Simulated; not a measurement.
# Magnetic state of TaCo2 from several starts

Wanted: the moments of TaCo2 and the energy of each order that was tried.

Main program and level: unnamed code; PBEsol; plane-wave spin-polarised DFT, collinear, default PAW files, self-consistent single point.

### 1. The starting structure

The structure is cubic, space group Fd-3m (No. 227). Conventional cell: a = 6.710 Å, b = 6.710 Å, c = 6.710 Å, α = 90.00°, β = 90.00°, γ = 90.00°. Ta has 12 Co at 2.78 Å and 4 Ta at 2.91 Å nearest. Co has 6 Co at 2.37 Å and 6 Ta at 2.78 Å nearest. Farther neighbours are not listed.

### 2. Run 1 (ferro ++++)

The first start has every moment pointing the same way.

File input.yaml:

```yaml
crystal:
  lattice:
    - [0.0, 3.355, 3.355]
    - [3.355, 0.0, 3.355]
    - [3.355, 3.355, 0.0]
  atoms:
    - { symbol: Ta, position: [0.0, 0.0, 0.0] }
    - { symbol: Ta, position: [0.25, 0.25, 0.25] }
    - { symbol: Co, position: [0.625, 0.625, 0.625], spin: 2.0 }
    - { symbol: Co, position: [0.125, 0.625, 0.625], spin: 2.0 }
    - { symbol: Co, position: [0.625, 0.625, 0.125], spin: 2.0 }
    - { symbol: Co, position: [0.625, 0.125, 0.625], spin: 2.0 }
magnetization:
  spin_polarized: true
kpoints:
  mp_grid: { grid: [10, 10, 10] }
hamiltonian:
  xc: pbesol
scf:
  occupations: { method: fermi_dirac, width: 0.05 }
checkpoint:
  write: ground.run
  compress: false
  write_wavefunctions: false
  write_every: 100000
```

Command:

```console
> dft run input.yaml --threads 4 --pin off --max-ram 8192MiB --backend cpu --events-out ev --progress --plain --runs-dir out
```

Numbers of over 12 decimals in the logs are rounded to 6 here.

Log:

```text
Engine: dft, aarch64-unknown-linux-gnu
Pseudopotentials: kind: paw
Pseudopotential: Ta, paw, valence charge 13, recommended cutoff 420 eV (normal), Ta.paw
Pseudopotential: Co, paw, valence charge 17, recommended cutoff 420 eV (normal), Co.paw
Functional definition: PBEsol
  exchange = pbesol_x
  correlation = pbesol_c
Crystal: 6 atoms, lattice volume = 75.528 Å³
Basis set: ecut = 420 eV, 1459 PW (Γ)
Bands: 62, of which v1, the nominal top of the filled ones, is band 47 counted from 1 (46 counted from 0)
Symmetry: 48 space group operations
Space group: Fd-3m (ITA 227), of the structure as read, at distance tolerance 4.2e-5 Å
Magnetic group: BNS 227.128 (UNI 1630), of the structure as read, at distance tolerance 4.2e-5 Å
k-points: 47 of 1000
Non-local potential: Ta, projectors of the file, l = 0: 3, l = 1: 2, l = 2: 2, l = 3: 1
Non-local potential: Co, projectors of the file, l = 0: 3, l = 1: 2, l = 2: 3, l = 3: 1
PAW form: soft (Blöchl's): semilocal exchange-correlation on the pseudo side does not see the compensation charge
PAW frozen core: Ta, regenerated for the run's functional, and the local potential with it (the file was generated under x = pbe(κ = 0.804, μ = 0.219515), c = pbe(β = 0.066725))
PAW frozen core: Co, regenerated for the run's functional, and the local potential with it (the file was generated under x = pbe(κ = 0.804, μ = 0.219515), c = pbe(β = 0.066725))
PAW one-centre angular grid: Ta, 590 points (default); XC on 64 Gauss nodes
PAW one-centre angular grid: Co, 590 points (default); XC on 64 Gauss nodes
Initial density: superposition of atomic densities (chi_scale 0.1, normalization cell)
Starting moments: Σ|m| = 8 μB on 4 of 6 sites
Initial wavefunctions: pseudopotential atomic-orbital guess
Functional: x = pbesol(κ = 0.804, μ = 0.123457), c = pbesol(β = 0.046)
SCF iter   1: F=—  HF=-39987.807749 eV  |F-HF|=—  |Δ(HF+E_count)|=         —  Δρ=1.86e-1 (↑1.86e-1 ↓7.18e-2)  dr2=8.39e0  dr2_m=1.06e1  M=2.625 μB ∫|m|=3.240 μB  β_m=0.30  ethr=3.10e-3  ⟨swp⟩=5.5  Hψ=17542  notcnv=0  defer=31
Mixer restart at iter 1: flushing history
preconditioner: auto → Kerker (q_TF=auto, 2.830 Å⁻¹)  [metal: Δε(μ)=0.004 eV  Ē_g=6.793 eV  σ=0.050 eV  W_gap=0.02  n_scr=26 (ndim 8)  ℏωp=29.0 eV  f_vac=0.000  D(μ)=8.05/eV (n_scr^D=112)]
spin=Collinear: Kerker preconditioning applied to the charge; magnetization (m = ρ↑ − ρ↓) channel mixes plain (no charge-response kernel on spin).
SCF iter   2: F=—  HF=-39983.897607 eV  |F-HF|=—  |Δ(HF+E_count)|=    3.91e0  Δρ=1.05e-1 (↑1.01e-1 ↓1.05e-1)  dr2=3.73e0  dr2_m=7.00e0  M=2.104 μB ∫|m|=2.774 μB  β_m=0.55  ethr=3.10e-3  ⟨swp⟩=2.1  Hψ=9892  notcnv=0  defer=305
SCF iter   3: F=—  HF=-39985.845584 eV  |F-HF|=—  |Δ(HF+E_count)|=    1.95e0  Δρ=6.45e-2 (↑4.79e-2 ↓6.45e-2)  dr2=2.52e0  dr2_m=2.01e0  M=1.819 μB ∫|m|=2.374 μB  β_m=0.77  ethr=3.10e-3  ⟨swp⟩=2.6  Hψ=8531  notcnv=0  defer=305
SCF iter   4: F=—  HF=-39986.667174 eV  |F-HF|=—  |Δ(HF+E_count)|=   8.22e-1  Δρ=5.43e-2 (↑8.91e-3 ↓5.43e-2)  dr2=2.05e0  dr2_m=5.57e-1  M=1.382 μB ∫|m|=1.791 μB  β_m=0.67  ethr=2.68e-3  ⟨swp⟩=2.4  Hψ=8469  notcnv=0  defer=295
SCF iter   5: F=—  HF=-39986.509756 eV  |F-HF|=—  |Δ(HF+E_count)|=   1.57e-1  Δρ=1.42e-2 (↑1.42e-2 ↓2.98e-3)  dr2=1.42e-1  dr2_m=2.66e-2  M=1.330 μB ∫|m|=1.616 μB  β_m=0.83  ethr=2.18e-3  ⟨swp⟩=2.4  Hψ=8947  notcnv=0  defer=296
SCF iter   6: F=—  HF=-39986.537580 eV  |F-HF|=—  |Δ(HF+E_count)|=   2.78e-2  Δρ=6.36e-3 (↑6.36e-3 ↓2.28e-3)  dr2=4.62e-2  dr2_m=3.08e-3  M=1.283 μB ∫|m|=1.558 μB  β_m=0.92  ethr=1.51e-4  ⟨swp⟩=2.1  Hψ=7501  notcnv=0  defer=293
SCF iter   7: F=—  HF=-39986.539997 eV  |F-HF|=—  |Δ(HF+E_count)|=   2.42e-3  Δρ=1.53e-3 (↑1.53e-3 ↓2.02e-4)  dr2=2.17e-3  dr2_m=4.00e-4  M=1.256 μB ∫|m|=1.518 μB  β_m=0.96  ethr=4.91e-5  ⟨swp⟩=2.1  Hψ=7528  notcnv=0  defer=293
SCF iter   8: F=—  HF=-39986.540023 eV  |F-HF|=—  |Δ(HF+E_count)|=   2.55e-5  Δρ=3.74e-4 (↑3.67e-4 ↓3.74e-4)  dr2=2.45e-6  dr2_m=9.37e-5  M=1.237 μB ∫|m|=1.481 μB  β_m=0.98  ethr=2.31e-6  ⟨swp⟩=1.6  Hψ=6687  notcnv=0  defer=293
SCF iter   9: F=—  HF=-39986.540026 eV  |F-HF|=—  |Δ(HF+E_count)|=   3.31e-6  Δρ=1.29e-4 (↑1.29e-4 ↓7.73e-5)  dr2=3.32e-5  dr2_m=5.07e-7  M=1.232 μB ∫|m|=1.469 μB  β_m=0.99  ethr=2.61e-9  ⟨swp⟩=3.0  Hψ=11476  notcnv=0  defer=293
SCF iter  10: F=—  HF=-39986.540026 eV  |F-HF|=—  |Δ(HF+E_count)|=   1.16e-8  Δρ=1.89e-5 (↑1.74e-5 ↓1.89e-5)  dr2=3.90e-8  dr2_m=2.16e-7  M=1.231 μB ∫|m|=1.466 μB  β_m=0.99  ethr=2.61e-9  ⟨swp⟩=2.0  Hψ=10399  notcnv=0  defer=293
SCF iter  11: F=—  HF=-39986.540026 eV  |F-HF|=—  |Δ(HF+E_count)|=   2.20e-8  Δρ=6.33e-6 (↑4.73e-6 ↓6.33e-6)  dr2=8.44e-8  dr2_m=1.10e-9  M=1.231 μB ∫|m|=1.465 μB  β_m=1.00  ethr=4.15e-11  ⟨swp⟩=2.0  Hψ=9963  notcnv=0  defer=293
SCF iter  12: F=-39986.540026 eV  HF=-39986.540026 eV  |F-HF|=4.41e-9  |Δ(HF+E_count)|=   2.68e-9  Δρ=1.57e-6 (↑9.17e-7 ↓1.57e-6)  dr2=4.69e-9  dr2_m=1.11e-10  M=1.231 μB ∫|m|=1.465 μB  ethr=4.15e-11  ⟨swp⟩=1.0  Hψ=13780  notcnv=0
SCF 1 converged in 12 iterations: F = -39986.540026 eV  dr2 = 4.69e-9
  greatest PAW one-centre occupation: 1.000 electrons in one spin orbital (limit 2), on the Co atom at site 5 (counted from 0), in its partial waves of l = 0
SCF converged after 12 iterations
Magnetization: 1.2307 μB (47.6154 up, 46.3846 down)
Absolute magnetization: 1.4651 μB (∫|ρ↑−ρ↓|, with the PAW one-centre terms)
Spin contamination: 0.0362 ħ² per cell (⟨S²⟩ above its minimum at these occupations)
Per-site moments (μB) at R_I (Å): [(-0.035246, 1.147500), (-0.035246, 1.147500), (0.333577, 0.978592), (0.333577, 0.978592), (0.333577, 0.978592), (0.333577, 0.978592)]
Free energy (F): -39986.540026 eV
Harris-Foulkes:  -39986.540026 eV  (|F-HF|=4.41e-9)
Internal energy: -39986.472224 eV  (E = F + TS)
E sigma→0 (E₀):  -39986.506125 eV
Entropy (-TS):   -0.067802 eV (-11.300 meV/atom)
Fermi energy:    19.868250 eV
--- Per-component energies (eV) ---
  E_band       = -1086.788344
  E_kinetic    = 2556.674203
  E_local      = -13669.310189  (includes V_loc(G=0)·N_el)
  E_nonlocal   = 1843.738948
  E_hartree    = 5791.444734
  E_xc         = -1069.703346
  E_vxc        = -1231.988690  (∫ρ·V_xc dr)
  E_paw        = -22468.371251  (= ΣΔE_a)
  E_vpaw       = -2168.801270  (= ΣTr[D̂ρ^β])
  E_aug_tail   = 0.000472  (compensation charges beyond the density's cutoff)
  E_ewald      = -12972.126764
  E_core_change = 1.180970  (= ΣΔE_core)
  E_smearing   = -0.067802  (= −TS)
  E_closure    = -0.000000  (closes the sum)
  Σ components = -39986.540026   (vs F -39986.540026, Δ=0.00e0)
```

Elapsed: 14 s, on 4 threads of Arm Neoverse V1, shared host; peak memory 0.67 GiB; 52 s of CPU time.

Site moment by atom:

```tsv
atom	site moment (μB)
Ta1	-0.035
Ta2	-0.035
Co3	0.334
Co4	0.334
Co5	0.334
Co6	0.334
```

The run ends ferromagnetic, with moments up to 0.334 μB.

### 3. Order 2, typed as antiferro ++−−

Opposed moments come next; the k mesh has the same density, so that energies compare.

input.yaml: that of step 2 with these lines changed.

```diff
@@ -10,4 +10,4 @@
     - { symbol: Co, position: [0.125, 0.625, 0.625], spin: 2.0 }
-    - { symbol: Co, position: [0.625, 0.625, 0.125], spin: 2.0 }
-    - { symbol: Co, position: [0.625, 0.125, 0.625], spin: 2.0 }
+    - { symbol: Co, position: [0.625, 0.625, 0.125], spin: -2.0 }
+    - { symbol: Co, position: [0.625, 0.125, 0.625], spin: -2.0 }
 magnetization:
```

Log:

```text
[...]
Crystal: 6 atoms, lattice volume = 75.528 Å³
Basis set: ecut = 420 eV, 1459 PW (Γ)
Bands: 62, of which v1, the nominal top of the filled ones, is band 47 counted from 1 (46 counted from 0)
Symmetry: 8 space group operations
[...]
k-points: 171 of 1000
[...]
Starting moments: Σ|m| = 8 μB on 4 of 6 sites
Starting magnetic order: altermagnet, d-wave, planar spin-momentum locking; spin-degenerate planes through Γ normal to [1 -1 1], [1 1 -1] of the run's lattice
[...]
SCF iter   1: F=—  HF=-39987.687934 eV  |F-HF|=—  |Δ(HF+E_count)|=         —  Δρ=1.43e-1 (↑1.43e-1 ↓1.43e-1)  dr2=8.30e0  dr2_m=1.10e1  M=0.002 μB ∫|m|=3.067 μB  β_m=0.30  ethr=3.10e-3  ⟨swp⟩=4.9  Hψ=63393  notcnv=0  defer=686
[...]
SCF iter  25: F=-39986.540026 eV  HF=-39986.540026 eV  |F-HF|=9.12e-9  |Δ(HF+E_count)|=  6.26e-10  Δρ=2.21e-6 (↑1.60e-6 ↓2.21e-6)  dr2=9.56e-9  dr2_m=7.50e-11  M=1.231 μB ∫|m|=1.465 μB  ethr=3.25e-11  ⟨swp⟩=1.0  Hψ=45731  notcnv=0
SCF 1 converged in 25 iterations: F = -39986.540026 eV  dr2 = 9.56e-9
[...]
at 2 of the mixer's solves, the last at iteration 15, it left a direction of its history that read negative out of its fit and stepped the other way along it
WARN: the starting moments were not kept: 2 of 4 ended reversed and 2 kept their direction, counting a site from 0.1 of the cell's largest site moment. The largest reversed, site 5 (counted from 0, in the order of the report's site_moments_mub), started with -2.0 μB and closes at +3.3e-1 μB in its sphere. The starting moments cancel, and the net magnetisation is 1.3e0 μB in size, over 0.1 of its absolute magnetisatio [...]
SCF converged after 25 iterations
Magnetization: 1.2308 μB (47.6154 up, 46.3846 down)
Absolute magnetization: 1.4651 μB (∫|ρ↑−ρ↓|, with the PAW one-centre terms)
[...]
Per-site moments (μB) at R_I (Å): [(-0.035241, 1.147500), (-0.035241, 1.147500), (0.333579, 0.978592), (0.333579, 0.978592), (0.333581, 0.978592), (0.333581, 0.978592)]
Free energy (F): -39986.540026 eV
[...]
Internal energy: -39986.472224 eV  (E = F + TS)
E sigma→0 (E₀):  -39986.506125 eV
Entropy (-TS):   -0.067802 eV (-11.300 meV/atom)
Fermi energy:    19.868252 eV
[...]
```

Run time: 88 s. Hardware: 4 threads; peak memory 1.3 GiB; 5.7 min of CPU time.

Site moment by atom:

```tsv
atom	site moment (μB)
Ta1	-0.035
Ta2	-0.035
Co3	0.334
Co4	0.334
Co5	0.334
Co6	0.334
```

The run ends ferromagnetic, with moments up to 0.334 μB; some typed moments turned over.

### 4. Run 3 (antiferro q=(0,1/2,1/2) +−+−+−+−)

Wavevectors q are in fractions of the reciprocal vectors of the first cell as typed.

This order needs a doubled cell of 12 atoms.

input.yaml, the sections that differ from step 3:

```yaml
crystal:
  lattice:
    - [0.0, 3.355, 3.355]
    - [6.71, 0.0, 6.71]
    - [6.71, 3.355, 3.355]
  atoms:
    - { symbol: Ta, position: [0.0, 0.0, 0.0] }
    - { symbol: Ta, position: [0.0, 0.5, 0.0] }
    - { symbol: Ta, position: [0.25, 0.0, 0.25] }
    - { symbol: Ta, position: [0.25, 0.5, 0.25] }
    - { symbol: Co, position: [0.625, 0.0, 0.625], spin: 2.0 }
    - { symbol: Co, position: [0.625, 0.5, 0.625], spin: -2.0 }
    - { symbol: Co, position: [0.125, 0.0, 0.625], spin: 2.0 }
    - { symbol: Co, position: [0.125, 0.5, 0.625], spin: -2.0 }
    - { symbol: Co, position: [0.625, 0.25, 0.125], spin: 2.0 }
    - { symbol: Co, position: [0.625, 0.75, 0.125], spin: -2.0 }
    - { symbol: Co, position: [0.625, 0.75, 0.625], spin: 2.0 }
    - { symbol: Co, position: [0.625, 0.25, 0.625], spin: -2.0 }
kpoints:
  mp_grid: { grid: [10, 5, 10] }
# magnetization, hamiltonian, scf, checkpoint: as in step 3
```

Log:

```text
[... 7 set-up lines as in the run before ...]
Crystal: 12 atoms, lattice volume = 151.056 Å³
[...]
Error: SIGTERM received: cancelled ahead of the end of the searches for a lower state and the checks behind the self-consistent cycle: the result that stood is reported, with what was made of it, and may lie above the state on which the run would have ended. A resume of <dir> goes on from the state saved last, or from a result that was left at `state.next`, and makes the searches and checks that nothing else bars: give the resume the same folder of runs
Name the folder of runs with --runs-dir
[key lines of the parts left out:]
SCF converged after 13 iterations
Magnetization: 0.0000 μB (94.0000 up, 94.0000 down)
Free energy (F): -79973.060723 eV
Fermi energy:    19.851614 eV
```

Run time: 6.4 min. Hardware: 4 threads; peak memory 2.4 GiB.

The run was cut off at its time limit.

The program's message: “Error: SIGTERM received: cancelled ahead of the end of the searches for a lower state and the checks behind the self-consistent cycle: the result that stood is reported, with what was made of it, and …”

### 5. Run 4 (antiferro q=(0,0,1/2) +−+−+−+−)

The cell is doubled to 12 atoms to hold this order.

File input.yaml:

```yaml
crystal:
  lattice:
    - [0.0, 3.355, 3.355]
    - [3.355, 0.0, 3.355]
    - [6.71, 6.71, 0.0]
  atoms:
    - { symbol: Ta, position: [0.0, 0.0, 0.0] }
    - { symbol: Ta, position: [0.0, 0.0, 0.5] }
    - { symbol: Ta, position: [0.25, 0.25, 0.125] }
    - { symbol: Ta, position: [0.25, 0.25, 0.625] }
    - { symbol: Co, position: [0.625, 0.625, 0.3125], spin: 2.0 }
    - { symbol: Co, position: [0.625, 0.625, 0.8125], spin: -2.0 }
    - { symbol: Co, position: [0.125, 0.625, 0.3125], spin: 2.0 }
    - { symbol: Co, position: [0.125, 0.625, 0.8125], spin: -2.0 }
    - { symbol: Co, position: [0.625, 0.625, 0.0625], spin: 2.0 }
    - { symbol: Co, position: [0.625, 0.625, 0.5625], spin: -2.0 }
    - { symbol: Co, position: [0.625, 0.125, 0.3125], spin: 2.0 }
    - { symbol: Co, position: [0.625, 0.125, 0.8125], spin: -2.0 }
magnetization:
  spin_polarized: true
kpoints:
  mp_grid: { grid: [10, 10, 5] }
hamiltonian:
  xc: pbesol
scf:
  occupations: { method: fermi_dirac, width: 0.05 }
checkpoint:
  write: ground.run
  compress: false
  write_wavefunctions: false
  write_every: 100000
```

Log:

```text
[... 7 set-up lines as in the run before ...]
Crystal: 12 atoms, lattice volume = 151.056 Å³
Basis set: ecut = 420 eV, 2935 PW (Γ)
Bands: 123, of which v1, the nominal top of the filled ones, is band 94 counted from 1 (93 counted from 0)
Symmetry: 6 space group operations
[...]
SCF 1 converged in 20 iterations: F = -79973.060699 eV  dr2 = 2.73e-9
[...]
Starting moments: Σ|m| = 16 μB on 8 of 12 sites; this step starts from the density that it was given
[...]
the translation (0, 0, 0.5) carries every atom to within crystal.symmetry.tolerance of an atom of its element with the starting moment reversed, but both spin channels are solved: the run starts from a saved state that isn't shown to keep it, or this solve from the single point that its walk made first
```

Run time: 6.5 min. Hardware: 4 threads; peak memory 2.2 GiB.

The run was cut off at the time limit after its SCF loop had closed; no result of it is taken.

### 6. Run 5 (antiferro q=(0,1/2,1/2) +−−++−−+)

This order needs a doubled cell of 12 atoms.

input.yaml, the sections that differ from step 5:

```yaml
crystal:
  lattice:
    - [0.0, 3.355, 3.355]
    - [6.71, 0.0, 6.71]
    - [6.71, 3.355, 3.355]
  atoms:
    - { symbol: Ta, position: [0.0, 0.0, 0.0] }
    - { symbol: Ta, position: [0.0, 0.5, 0.0] }
    - { symbol: Ta, position: [0.25, 0.0, 0.25] }
    - { symbol: Ta, position: [0.25, 0.5, 0.25] }
    - { symbol: Co, position: [0.625, 0.0, 0.625], spin: 2.0 }
    - { symbol: Co, position: [0.625, 0.5, 0.625], spin: -2.0 }
    - { symbol: Co, position: [0.125, 0.0, 0.625], spin: -2.0 }
    - { symbol: Co, position: [0.125, 0.5, 0.625], spin: 2.0 }
    - { symbol: Co, position: [0.625, 0.25, 0.125], spin: 2.0 }
    - { symbol: Co, position: [0.625, 0.75, 0.125], spin: -2.0 }
    - { symbol: Co, position: [0.625, 0.75, 0.625], spin: -2.0 }
    - { symbol: Co, position: [0.625, 0.25, 0.625], spin: 2.0 }
kpoints:
  mp_grid: { grid: [10, 5, 10] }
# magnetization, hamiltonian, scf, checkpoint: as in step 5
```

Log:

```text
[... 7 set-up lines as in the run before ...]
Crystal: 12 atoms, lattice volume = 151.056 Å³
[...]
Error: SIGTERM received: cancelled ahead of the end of the searches for a lower state and the checks behind the self-consistent cycle: the result that stood is reported, with what was made of it, and may lie above the state on which the run would have ended. A resume of <dir> goes on from the state saved last, or from a result that was left at `state.next`, and makes the searches and checks that nothing else bars: give the resume the same folder of runs
Name the folder of runs with --runs-dir
[key lines of the parts left out:]
SCF converged after 14 iterations
Magnetization: 0.0000 μB (94.0000 up, 94.0000 down)
Free energy (F): -79973.060723 eV
Fermi energy:    19.851601 eV
```

It took 6.4 min on 4 threads; peak memory 2.4 GiB.

The run was cut off at its time limit.

The program's message: “Error: SIGTERM received: cancelled ahead of the end of the searches for a lower state and the checks behind the self-consistent cycle: the result that stood is reported, with what was made of it, and …”

### 7. The states side by side

Lowest of the starts tried; no proof of the ground state; «order kept» is no where a typed moment turned over or fell under 0.15 μB. Ranking, by row:

```tsv
typed order	final state	order kept	energy over the lowest (meV an atom)	energy (meV a magnetic atom)	largest moment (μB)	net moment (μB a cell)	atoms
ferro ++++	ferromagnetic	yes	0	0	0.334	1.231	6
antiferro ++--	ferromagnetic	no	0	0	0.334	1.231	6
```

### 8. What came out

```yaml
lowest_state_found: ferromagnetic (typed ferro ++++)
largest_site_moment_in_that_state: 0.334 μB
net_moment_a_cell_in_that_state: 1.23 μB
```

**Reading.** Of the runs that finished, the ferromagnetic state from the start «ferro ++++» lies lowest, with moments up to 0.334 μB. 1 of 2 starts lost or turned typed moments, so their energies belong to the state reached, not the one typed. Not in the ranking, since the run did not finish: «antiferro q=(0,1/2,1/2) +−+−+−+−», «antiferro q=(0,0,1/2) +−+−+−+−» and «antiferro q=(0,1/2,1/2) +−−++−−+».

Caveats: Only free energies at a smearing of 0.05 eV are compared; with states at the Fermi level the differences shift at zero width. Only 1 distinct end states were reached, which is no proof of the ground state: further patterns and wavevectors are not in the ranking. The cell is a database entry; whether it is the phase that this substance takes at low temperature was not checked, so the results belong to this structure alone.

[Logs and program files are shortened in this print: banners, set-up blocks, solver, clock and traceback lines can be left out without a mark of their own.]

[Logs are printed without paths, hosts, clocks, repeated set-up lines and the standing remarks that a program may print on its own settings, such as how far it seeks lower states.]

[Hosts, paths, dates, database ids (printed as entryN), source tags and the programs' standing remarks are cut or masked in the printed files.]

[Where a cell is said to come from a database of computed structures, the database is the Materials Project.]
